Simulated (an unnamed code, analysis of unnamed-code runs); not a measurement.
## The complex C_Si-V_C (Si site 1) axial in SiC (P6_3mc) at charge 0

Aim: the structure, spin and electronic states of C_Si-V_C (Si site 1) axial in SiC (P6_3mc) with charge 0. The model is a cell of 256 host atoms with 1 site emptied and 1 C put on a site of the host.

Method: plane-wave PAW DFT, PBE; relaxation and single points of a defect supercell, in the unnamed code.

### 1. The starting structure

The cell holds 255 atoms: 127 Si and 128 C. Its edges and angles: a = 12.377 Å, b = 12.377 Å, c = 20.258 Å, α = 90.0°, β = 90.0°, γ = 120.0°. It derives from SiC (space group P6_3mc). Nearest the centre at fractional (0.500, 0.500, 0.547): C164 at 0.95 Å, C104 at 2.38 Å, C168 at 2.38 Å, C88 at 2.38 Å, Si154 at 2.39 Å, Si170 at 2.39 Å, Si90 at 2.39 Å, Si100 at 3.24 Å.

Known beforehand: the electronic dielectric constant, (7.02, 7.02, 7.32), and the static one, (10.34, 10.34, 11.03), computed on the host (DFPT, PBE).

The cell's shortest repeat is 12.4 Å.

### 2. Geometry, PBE

Random displacements of about 0.05 Å break the site symmetry at the start, so that the relaxation can reach a distorted minimum if there is one. Forces are taken at the zone centre alone.

Contents of q0.relax_smeared/input.yaml:

```yaml
crystal:
  lattice:
    - [3.09413765, 3.0e-08, 0.0]
    - [-1.54706885, 2.67960179, 0.0]
    - [0.0, 0.0, 10.12919871]
  atoms:
    - { symbol: Si, position: [0.0, 0.0, 0.49984858] }
    - { symbol: Si, position: [0.33333333, 0.66666667, 0.24990381] }
    - { symbol: Si, position: [0.66666667, 0.33333333, 0.74990381] }
    - { symbol: Si, position: [0.0, 0.0, 0.99984858] }
    - { symbol: C, position: [0.0, 0.0, 0.18730338] }
    - { symbol: C, position: [0.0, 0.0, 0.68730338] }
    - { symbol: C, position: [0.33333333, 0.66666667, 0.43794423] }
    - { symbol: C, position: [0.66666667, 0.33333333, 0.93794423] }
  supercell: [4, 4, 2]
  defects: [{ substitution: { at: 163, symbol: C } }, { vacancy: 172 }]
basis:
  ecutwfc: 420
  xc_grid: 2
hamiltonian:
  xc: pbe
kpoints:
  mp_grid: { grid: [1, 1, 1] }
scf:
  occupations: { method: fermi_dirac, width: 0.01 }
  max_iter: 60
output:
  forces: true
  charged_corrections:
    epsilon: [7.02, 7.02, 7.32]
    static_epsilon: [10.34, 10.34, 11.03]
    defect_position: [0.5, 0.5, 0.546788]
relax:
  f_tol: 0.01
  max_steps: 80
  random_displacement: { amplitude: 0.05, seed: 7160 }
checkpoint:
  write: "../q0.relax_smeared.run"
  compress: false
  write_wavefunctions: true
  write_every: 100000
```

Launch:

```sh
$ dft run input.yaml --threads 12 --pin off --max-ram 56524MiB --backend cuda --events-out ev --progress --plain --runs-dir out
```

Numbers of over 12 decimals in the logs are rounded to 6 here.

Log:

```text
Engine: dft, aarch64-unknown-linux-gnu
[...]
Pseudopotential: Si, paw, valence charge 4, recommended cutoff 420 eV (normal), Si.paw
Pseudopotential: C, paw, valence charge 4, recommended cutoff 420 eV (normal), C.paw
Functional definition: PBE
[...]
Crystal: 255 atoms, lattice volume = 2687.416 Å³
Basis set: ecut = 420 eV, 52633 PW (Γ), exchange–correlation on 180×180×288 points (8 copies of the dense FFT grid, shifted against one another)
Bands: 765, of which v1, the nominal top of the filled ones, is band 510 counted from 1 (509 counted from 0)
[...]
k-points: 1
[...]
Functional: x = pbe(κ = 0.804, μ = 0.219515), c = pbe(β = 0.066725)
[...]
SCF 1 converged in 6 iterations: F = -112897.028202 eV  dr2 = 1.61e-6
[...]
relax step   1: F+E_penalty+E_count = -112897.02820160 eV  Δ(F+E_penalty+E_count) = +0.000e0 eV  max|allowed force component| = 2.331e0 eV/Å  Δτ_max = 0.0000 Å  (6 SCF iters, dr2 threshold 2.50e-6 eV, [...]
[...]
preconditioner: auto → Resta (q_TF=auto, 2.322 Å⁻¹)  ε∞=4.8  [insulator: Δε(μ)=0.830 eV  Ē_g=11.745 eV  σ=0.010 eV  W_gap=1.00  n_scr=572 (ndim 8)  ℏωp=22.9 eV  f_vac=0.000  D(μ)=0.00/eV (n_scr^D=0)   [...]
[...]
relax step   5: F+E_penalty+E_count = -112905.84602885 eV  Δ(F+E_penalty+E_count) = -7.266e-2 eV  max|allowed force component| = 1.685e-1 eV/Å  Δτ_max = 0.0897 Å  (6 SCF iters, dr2 threshold 1.00e-4 e [...]
[...]
SCF 9 converged in 7 iterations: F = -112905.708329 eV  dr2 = 4.20e-7
[...]
SCF 10 converged in 10 iterations: F = -112905.861764 eV  dr2 = 6.83e-9
[...]
SCF 11 converged in 6 iterations: F = -112905.860514 eV  dr2 = 5.75e-6
[...]
SCF 17 converged in 6 iterations: F = -112905.874262 eV  dr2 = 1.45e-8
[...]
SCF converged after 6 iterations
[...]
```

The job ended after 25 s (1 × NVIDIA GB200 with 12 threads of Arm Neoverse V2, shared host; peak memory 2.5 GiB).

Step by step:

| step | energy less that of the first step (eV) | largest force component (eV/Å) |
| --- | --- | --- |
| 1 | 0.0000 | 2.3305 |
| 9 | -8.6801 | 0.8189 |
| 17 | -8.8461 | 0.0039 |

Relaxation step 9 was tried and not accepted.

The atoms that moved most (Å, from the sites as typed, ahead of the random displacement, the mean shift of all atoms taken out):

| atom | dx | dy | dz | length |
| --- | --- | --- | --- | --- |
| C164 | 0.049 | -0.028 | -0.326 | 0.331 |
| C104 | 0.221 | -0.128 | 0.034 | 0.258 |
| C88 | 0.020 | 0.222 | -0.009 | 0.223 |
| C168 | -0.182 | -0.128 | -0.009 | 0.223 |
| Si170 | -0.092 | -0.102 | 0.079 | 0.159 |
| Si90 | 0.043 | 0.131 | 0.079 | 0.159 |
| C93 | 0.039 | 0.095 | 0.014 | 0.104 |
| C252 | -0.063 | -0.081 | 0.014 | 0.104 |

The largest force component ends at 0.0039 eV/Å, within the tolerance of 0.01 eV/Å. The energy fell by 8.85 eV, counted from the randomly displaced start.

Neighbours of the ideal centre at the end:

| atom | distance (Å) |
| --- | --- |
| C164 | 1.275 |
| C104 | 2.172 |
| C168 | 2.226 |
| C88 | 2.228 |
| Si170 | 2.368 |
| Si90 | 2.370 |
| Si154 | 2.432 |
| C252 | 3.143 |
| Si243 | 3.144 |
| C93 | 3.146 |
| Si84 | 3.147 |
| Si179 | 3.153 |
| Si100 | 3.154 |
| Si227 | 3.186 |
| Si148 | 3.188 |

Among the atoms that came to bonding distance: C88–C164 1.57 Å (from 1.89); C104–C164 1.61 Å (from 1.89); C168–C164 1.57 Å (from 1.89).

### 3. Levels and charges at this geometry

Defect states can disperse in a cell of this size, so the energy is taken again at a 2×2×2 shifted mesh, on the relaxed structure. This run also reports how far each state near the gap is spread.

The sampling is now a 2×2×2 shifted mesh.

Contents of q0.point/input.yaml:

```yaml
crystal:
  checkpoint: "../q0.relax_smeared.run"
  host: checkpoint
basis:
  ecutwfc: 420
  xc_grid: 2
hamiltonian:
  xc: pbe
kpoints:
  mp_grid: { grid: [2, 2, 2], shift: [0.5, 0.5, 0.5] }
scf:
  occupations: { method: fermi_dirac, width: 0.01 }
  max_iter: 60
output:
  forces: true
  eigenvalues: true
  charged_corrections:
    epsilon: [7.02, 7.02, 7.32]
    static_epsilon: [10.34, 10.34, 11.03]
    defect_position: [0.5, 0.5, 0.546788]
  eigenstates: { localisation: true }
  populations: true
  band_densities: [{ bands: [v1, v1] }, { bands: [c1, c1] }]
  write_density: true
  write_potential: true
  volumetric_format: npy
  elf: true
checkpoint:
  read: "../q0.relax_smeared.run"
  write: "../q0.point.run"
  compress: false
  write_wavefunctions: false
  write_every: 100000
```

Log:

```text
Warning: at least one further symmetry operation maps every atom of the structure, as the run holds it, onto an atom to within 3.07e-5 (fractional), and is not used: no operation is sought that the at [...]
crystal.checkpoint: the structure is that of <dir>, a `relax` run, at its step 17: its result, under pbe at a charge of 0 e; 255 atoms read, 0 with a starting moment; crystal.structure_sha256 for this [...]
[...]
Crystal: 255 atoms, lattice volume = 2687.416 Å³
Basis set: ecut = 420 eV, 52633 PW (Γ), exchange–correlation on 180×180×288 points (8 copies of the dense FFT grid, shifted against one another)
[...]
SCF iter   2: F=—  HF=-112913.700740 eV  |F-HF|=—  |Δ(HF+E_count)|=   8.90e-2  Δρ=1.75e-3  dr2=7.26e-2  ethr=1.52e-4  ⟨swp⟩=2.0  Hψ=3540  notcnv=0  defer=17
[...]
SCF iter   4: F=—  HF=-112913.682467 eV  |F-HF|=—  |Δ(HF+E_count)|=   4.90e-3  Δρ=3.86e-4  dr2=8.13e-3  ethr=2.49e-6  ⟨swp⟩=2.0  Hψ=3231  notcnv=0  defer=983
[...]
SCF 1 converged in 9 iterations: F = -112913.688802 eV  dr2 = 8.86e-9
[...]
SCF converged after 9 iterations
[...]
spilling = 0.009684 (of n_electrons = 1020.000000)
--- Band densities, each state counted as filled ---
[...]
```

The job ended after 23 s (1 × NVIDIA GB200 with 12 threads; peak memory 7.4 GiB; 2.9 min of CPU time).

Reading the cycles: dr2 is the Hartree energy of the density residual (eV), the measure of convergence; HF is the Harris–Foulkes estimate of the energy, which meets the free energy F at convergence.

Under PBE at a 2×2×2 shifted mesh the largest force component on this structure is 0.29 eV/Å, so it isn't at rest in these settings.

From eigenstates.tsv, first k-point; energies on the run's zero. The participation number counts the atoms that a state is spread over, of 255; bands count from 0.

| spin | band | energy (eV) | occupation | participation | largest share on | share |
| --- | --- | --- | --- | --- | --- | --- |
| both | 504 | 8.894 | 2.00 | 173.1 | C175 | 0.01 |
| both | 505 | 8.932 | 2.00 | 162.6 | C134 | 0.01 |
| both | 506 | 8.970 | 2.00 | 163.4 | C136 | 0.01 |
| both | 507 | 9.050 | 2.00 | 175.3 | C5 | 0.01 |
| both | 508 | 9.096 | 2.00 | 167.4 | C6 | 0.01 |
| both | 509 | 11.034 | 2.00 | 11.1 | C164 | 0.26 |
| both | 510 | 11.289 | 0.00 | 12.7 | Si154 | 0.21 |
| both | 511 | 11.483 | 0.00 | 12.6 | Si170 | 0.18 |
| both | 512 | 12.059 | 0.00 | 216.9 | Si107 | 0.01 |
| both | 513 | 12.102 | 0.00 | 231.0 | Si2 | 0.01 |
| both | 514 | 12.204 | 0.00 | 221.0 | Si148 | 0.01 |

Under PBE at the first k-point of a 2×2×2 shifted mesh, the highest filled state is spread over 11 of 255 atoms, and the lowest empty one, 0.26 eV above it, is spread over 13 of 255 atoms.

### 4. What came out

| Quantity | Value |
| --- | --- |
| charge | 0 |
| total moment | none, the run has no spin polarisation |
| energy over the lowest state of this charge, uncorrected | 0.19 eV |
| energy gained in the first finished relaxation of this state as set up | 8.85 eV, from the randomly displaced start |
| largest displacement from the ideal sites | 0.33 Å |
| atoms nearest to the centre | C 1.28, C 2.17, C 2.23, C 2.23, Si 2.37, Si 2.37 Å |
| highest filled state at the first k-point | spread over 11 of 255 atoms |
| lowest empty state at the first k-point | 0.26 eV above it, spread over 13 of 255 atoms |

In words: At charge 0 the cell relaxes by 8.85 eV from its start (a figure that depends in part on that start) in its first finished relaxation; after the last one (PBE) atoms stand up to 0.33 Å from the ideal sites; at the first k-point the highest filled state is spread over 11 of 255 atoms and the lowest empty one lies 0.26 eV above it. place-levels (PBE) holds charge 0 at 2 μB (lowest) and 0 μB (0.19 eV over the lowest), and puts (+1/0) at 1.63 eV above the valence top, with a gap of 2.23 eV. Another run of this charge, with another spin or start, lies 0.19 eV lower under PBE at a 2×2×2 shifted mesh, a margin that sampling or further relaxation can turn. The energy fell by 8.846 eV from the randomly displaced start; against the sites as typed, C164 ends farthest off, by 0.33 Å, once the mean shift is taken out. Limits: PBE makes the gap too small and tends to spread out bound carriers; force components of up to 0.29 eV/Å remain in a run at the final settings.

[Logs are printed without paths, hosts, clocks, repeated set-up lines and the standing remarks that a program may print on its own settings, such as how far it seeks lower states.]

[Hosts, paths, dates, database ids (printed as entryN), source tags and the programs' standing remarks are cut or masked in the printed files.]

[A defect's name tells the site on which it was built; relaxed atoms can leave that site.]

[For some hosts the program warned that the k-mesh of the response run may be too coarse for force constants and the static dielectric constant; such warnings are not shown here.]
